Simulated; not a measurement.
# Heat capacity at 400 K and zero-point energy of hexagonal WC from three phonon band edges

Hexagonal tungsten carbide is the hard phase of cemented-carbide tools. Its heat capacity enters estimates of how a tool warms, and its zero-point energy enters comparisons of the stability of carbides. Both are sums over the whole phonon spectrum. In WC a gap separates the vibrations carried mostly by heavy tungsten from those carried mostly by light carbon, and we ask how much of the two sums follows from the three frequencies that bound the gap and the top of the spectrum.

## From the mode sum to two oscillator families

In the harmonic approximation each mode of angular frequency $\omega$ contributes

$$c(x)=k_B\frac{x^2e^x}{(e^x-1)^2},\qquad x=\frac{\hbar\omega}{k_BT},$$

to the heat capacity at constant volume, and $\tfrac12\hbar\omega$ to the zero-point energy. Two atoms in the cell give three acoustic and three optical branches. Each group holds half of the modes, so its heat capacity tends to $3R/2$ per mole of atoms at high temperature.

**Acoustic part.** We replace the three branches by one Debye spectrum, with a density of modes proportional to $\omega^2$, cut at the top of the acoustic branches $\omega_a$. Averaging $c(x)$ over it gives

$$C_a=\frac{3R}{2}\,\frac{3I}{x_a^3},\qquad I=\int_0^{x_a}\frac{t^4e^t}{(e^t-1)^2}\,dt .$$

The mean frequency of this spectrum is $\tfrac34\omega_a$.

**Optical part.** We replace the three branches by a single Einstein frequency $\omega_E$:

$$C_o=\frac{3R}{2}\,\frac{x_E^2e^{x_E}}{(e^{x_E}-1)^2}.$$

To place it, two branches are put at the lower optical edge and one at the upper:

$$\tilde\nu_E=\frac{2\tilde\nu_1+\tilde\nu_2}{3}.$$

This weighting is a rough rule from ionic crystals, where two transverse branches lie below a longitudinal one. WC is metallic, and its conduction electrons screen the long-range field that causes this splitting. The rule is therefore only a guess at the weights here.

**Zero-point energy.** An atom has three modes, on average half acoustic and half optical:

$$Z=\frac32\left[\frac38\hbar\omega_a+\frac12\hbar\omega_E\right].$$

With wavenumbers, $\hbar\omega=hc\,\tilde\nu$.

## The numbers for WC

| quantity | symbol | value | unit | origin |
| --- | --- | --- | --- | --- |
| top of the acoustic branches | $\tilde\nu_a$ | 278.5 | cm⁻¹ | computed [1] |
| bottom of the optical branches | $\tilde\nu_1$ | 528.0 | cm⁻¹ | computed [1] |
| top of the optical branches | $\tilde\nu_2$ | 734.5 | cm⁻¹ | computed [1] |
| temperature | $T$ | 400 | K | chosen condition |
| highest second-lowest frequency over the computed wavevectors (about the top of the transverse acoustic branches) | $\tilde\nu_{TA}$ | 227.9 | cm⁻¹ | computed [1] |
| arithmetic mean frequency of the whole spectrum | $\langle\tilde\nu\rangle$ | 414.7 | cm⁻¹ | computed [1] |

[1] Computed: unnamed code, DFT PBE, scalar-relativistic, plane waves, PAW; PAW set soft_1.

Constants: $hc/k_B$ = 1.4388 K per cm⁻¹; $R$ = 8.3145 J/(mol K); 0.12398 meV per cm⁻¹.

The frequencies come from a linear-response calculation with the PBE functional. Starting structures of one or more of the runs came from the Crystallography Open Database.

The runs behind the computed values (settings):

| task | program | k mesh | q mesh or supercell | cutoff | occupations | volume an atom (Å³) | gap on the mesh (eV) |
| --- | --- | --- | --- | --- | --- | --- | --- |
| phonons by linear response | unnamed code | 18×18×20 | 6×6×4 | 420 eV | methfessel-paxton 0.2 eV | 10.528 | none |

The reduced acoustic cut-off is

$$x_a=\frac{hc}{k_B}\frac{\tilde\nu_a}{T}=\frac{1.4388\times278.5}{400}=1.002 .$$

For the integral we divide the range from 0 to $x_a$ into eight equal intervals. The integrand tends to $t^2$ at small $t$, so it starts from zero.

Integrand t⁴eᵗ/(eᵗ − 1)² at 9 even points from 0 to the upper limit (arithmetic):

| t | integrand | Simpson weight |
| --- | --- | --- |
| 0 | 0 | 1 |
| 0.1253 | 0.01567 | 4 |
| 0.2505 | 0.06242 | 2 |
| 0.3758 | 0.1395 | 4 |
| 0.5010 | 0.2458 | 2 |
| 0.6262 | 0.3796 | 4 |
| 0.7515 | 0.5389 | 2 |
| 0.8768 | 0.7213 | 4 |
| 1.002 | 0.9241 | 1 |

Simpson's rule, a third of the step times the weighted sum, gives $I=0.3191$. Then

$$C_a=\frac{1.5\times8.3145\times3\times0.3191}{1.002^3}=11.87\ \mathrm{J/(mol\,K)} .$$

A limiting case checks this. For small $t$ the integrand is $t^2(1-t^2/12)$, which integrates to $C_a\approx\tfrac{3R}{2}(1-x_a^2/20)$. The acoustic part should thus lie about 5 % below its classical limit, as it does.

For the optical part,

$$\tilde\nu_E=\frac{2\times528.0+734.5}{3}=596.8\ \mathrm{cm^{-1}},$$

$$x_E=\frac{1.4388\times596.8}{400}=2.147 .$$

With $e^{2.147}=8.559$ and $(8.559-1)^2=57.14$,

$$C_o=1.5\times8.3145\times\frac{2.147^2\times8.559}{57.14}=8.611\ \mathrm{J/(mol\,K)} .$$

The total per mole of atoms is

$$C_V=11.87+8.611=20.48\ \mathrm{J/(mol\,K)} .$$

The zero-point energy per atom is

$$Z=1.5\times0.12398\times\left(\tfrac38\times278.5+\tfrac12\times596.8\right)$$

$$\phantom{Z}=1.5\times0.12398\times402.8=74.92\ \mathrm{meV} .$$

| step | symbol | value | unit |
| --- | --- | --- | --- |
| reduced acoustic cut-off | $x_a$ | 1.002 | – |
| integral of t⁴eᵗ/(eᵗ − 1)² from 0 to the upper limit | $I$ | 0.3191 | – |
| acoustic heat capacity a mole of atoms | $C_a$ | 11.87 | J/(mol K) |
| Einstein frequency | $\tilde\nu_E$ | 596.8 | cm⁻¹ |
| reduced Einstein frequency | $x_E$ | 2.147 | – |
| optical heat capacity | $C_o$ | 8.611 | J/(mol K) |
| heat capacity | $C_V$ | 20.48 | J/(mol K) |
| zero-point energy an atom | $Z$ | 74.92 | meV |

## Against the full harmonic spectrum

| quantity | this estimate | held against | unit | estimate less reference |
| --- | --- | --- | --- | --- |
| heat capacity at 400 K, against the sum over the full harmonic spectrum | 20.48 | 20.20 (a) | J/(mol K) | +0.28 (+1.4 %) |
| zero-point energy an atom, against the sum over the full harmonic spectrum | 74.92 | 77.12 (a) | meV | −2.2 (−2.9 %) |

(a) Full calculation, as in [1].

The reference sums over all modes of the same PBE calculation that gave the edges. The comparison therefore tests the assumed shape of the spectrum, not the PBE frequencies. The heat capacity comes out 1.4 % too high and the zero-point energy 2.9 % too low, and both signs mean that the model spectrum is too soft.

The zero-point energy shows by how much. It equals $\tfrac32hc$ times the mean frequency, which is 402.8 cm⁻¹ in the model and 414.7 cm⁻¹ in the full spectrum. The model mean is 11.9 cm⁻¹ too low. Since each group carries half the weight, either group alone would have to move up by about 24 cm⁻¹ to close the difference.

The acoustic group is not the cause. Its Debye mean is about 210 cm⁻¹, and in the full calculation the acoustic modes average slightly less, not more. Two errors oppose each other in this group. The single cut-off places the transverse modes too high, since they end near 227.9 cm⁻¹ and not at 278.5 cm⁻¹, while the Debye form misses the crowding of modes where the branches flatten near the zone boundary. The first error is somewhat the larger.

The Einstein frequency is the cause: in the full calculation the optical modes average roughly 30 cm⁻¹ above it, and the acoustic error cancels a part of this. The rule puts two whole branches at the lowest optical frequency found anywhere, although they must lie at or above it. Placing the third at the very top errs the other way, but with half the weight. The heat capacity agrees with this: raising $\tilde\nu_E$ by 24 cm⁻¹, or 4 %, lowers $C_o$ by roughly 0.2 J/(mol K), most of the excess. The same shift in the acoustic mean would lower $C_a$ by only about 0.15 J/(mol K).

## Where the model stops

At low temperature the model is unreliable, because its cut-off is taken from the top of the branches and not from the sound velocities that govern the $T^3$ law. In crystals whose acoustic and optical branches overlap, the edges no longer divide the spectrum. A measured heat capacity of WC at constant pressure also contains thermal expansion, anharmonicity and a small electronic part, all absent from both sides of the comparison.

## The limiting input

The Einstein frequency limits the accuracy, more through the weights given to the two optical edges than through the edges themselves. The optical term supplies about three quarters of $Z$ and is linear in $\tilde\nu_E$, so a 4 % change in $\tilde\nu_E$ moves $Z$ by about 3 %. For the heat capacity,

$$\frac{d\ln C_o}{d\ln\tilde\nu_E}=2-x_E\coth\frac{x_E}{2}\approx-0.7 ,$$

and the same change moves $C_V$ by little more than 1 % in the opposite direction.

An error of the PBE frequencies themselves, typically a few per cent for such a carbide, comes on top. If it is common to all three edges, it passes in full to $Z$, and by only about a third, with the opposite sign, to $C_V$.

Wall times in the study that this comes from, which may hold more runs than are used here (PBE, WC, 2 atoms, cutoff 420 eV), all on 1 × NVIDIA GB200 (shared by up to 2 runs) with 16 threads of Arm Neoverse V2, shared host:

| run | k-mesh | q-mesh | dense mesh | runs | wall time |
| --- | --- | --- | --- | --- | --- |
| cell relaxation | 12×12×10 | – | – | 2 | 2.4 to 2.9 s each |
| DFPT phonons and electron-phonon coupling | 18×18×20 | 6×6×4 | 30×30×24 | 1 | 75 s |
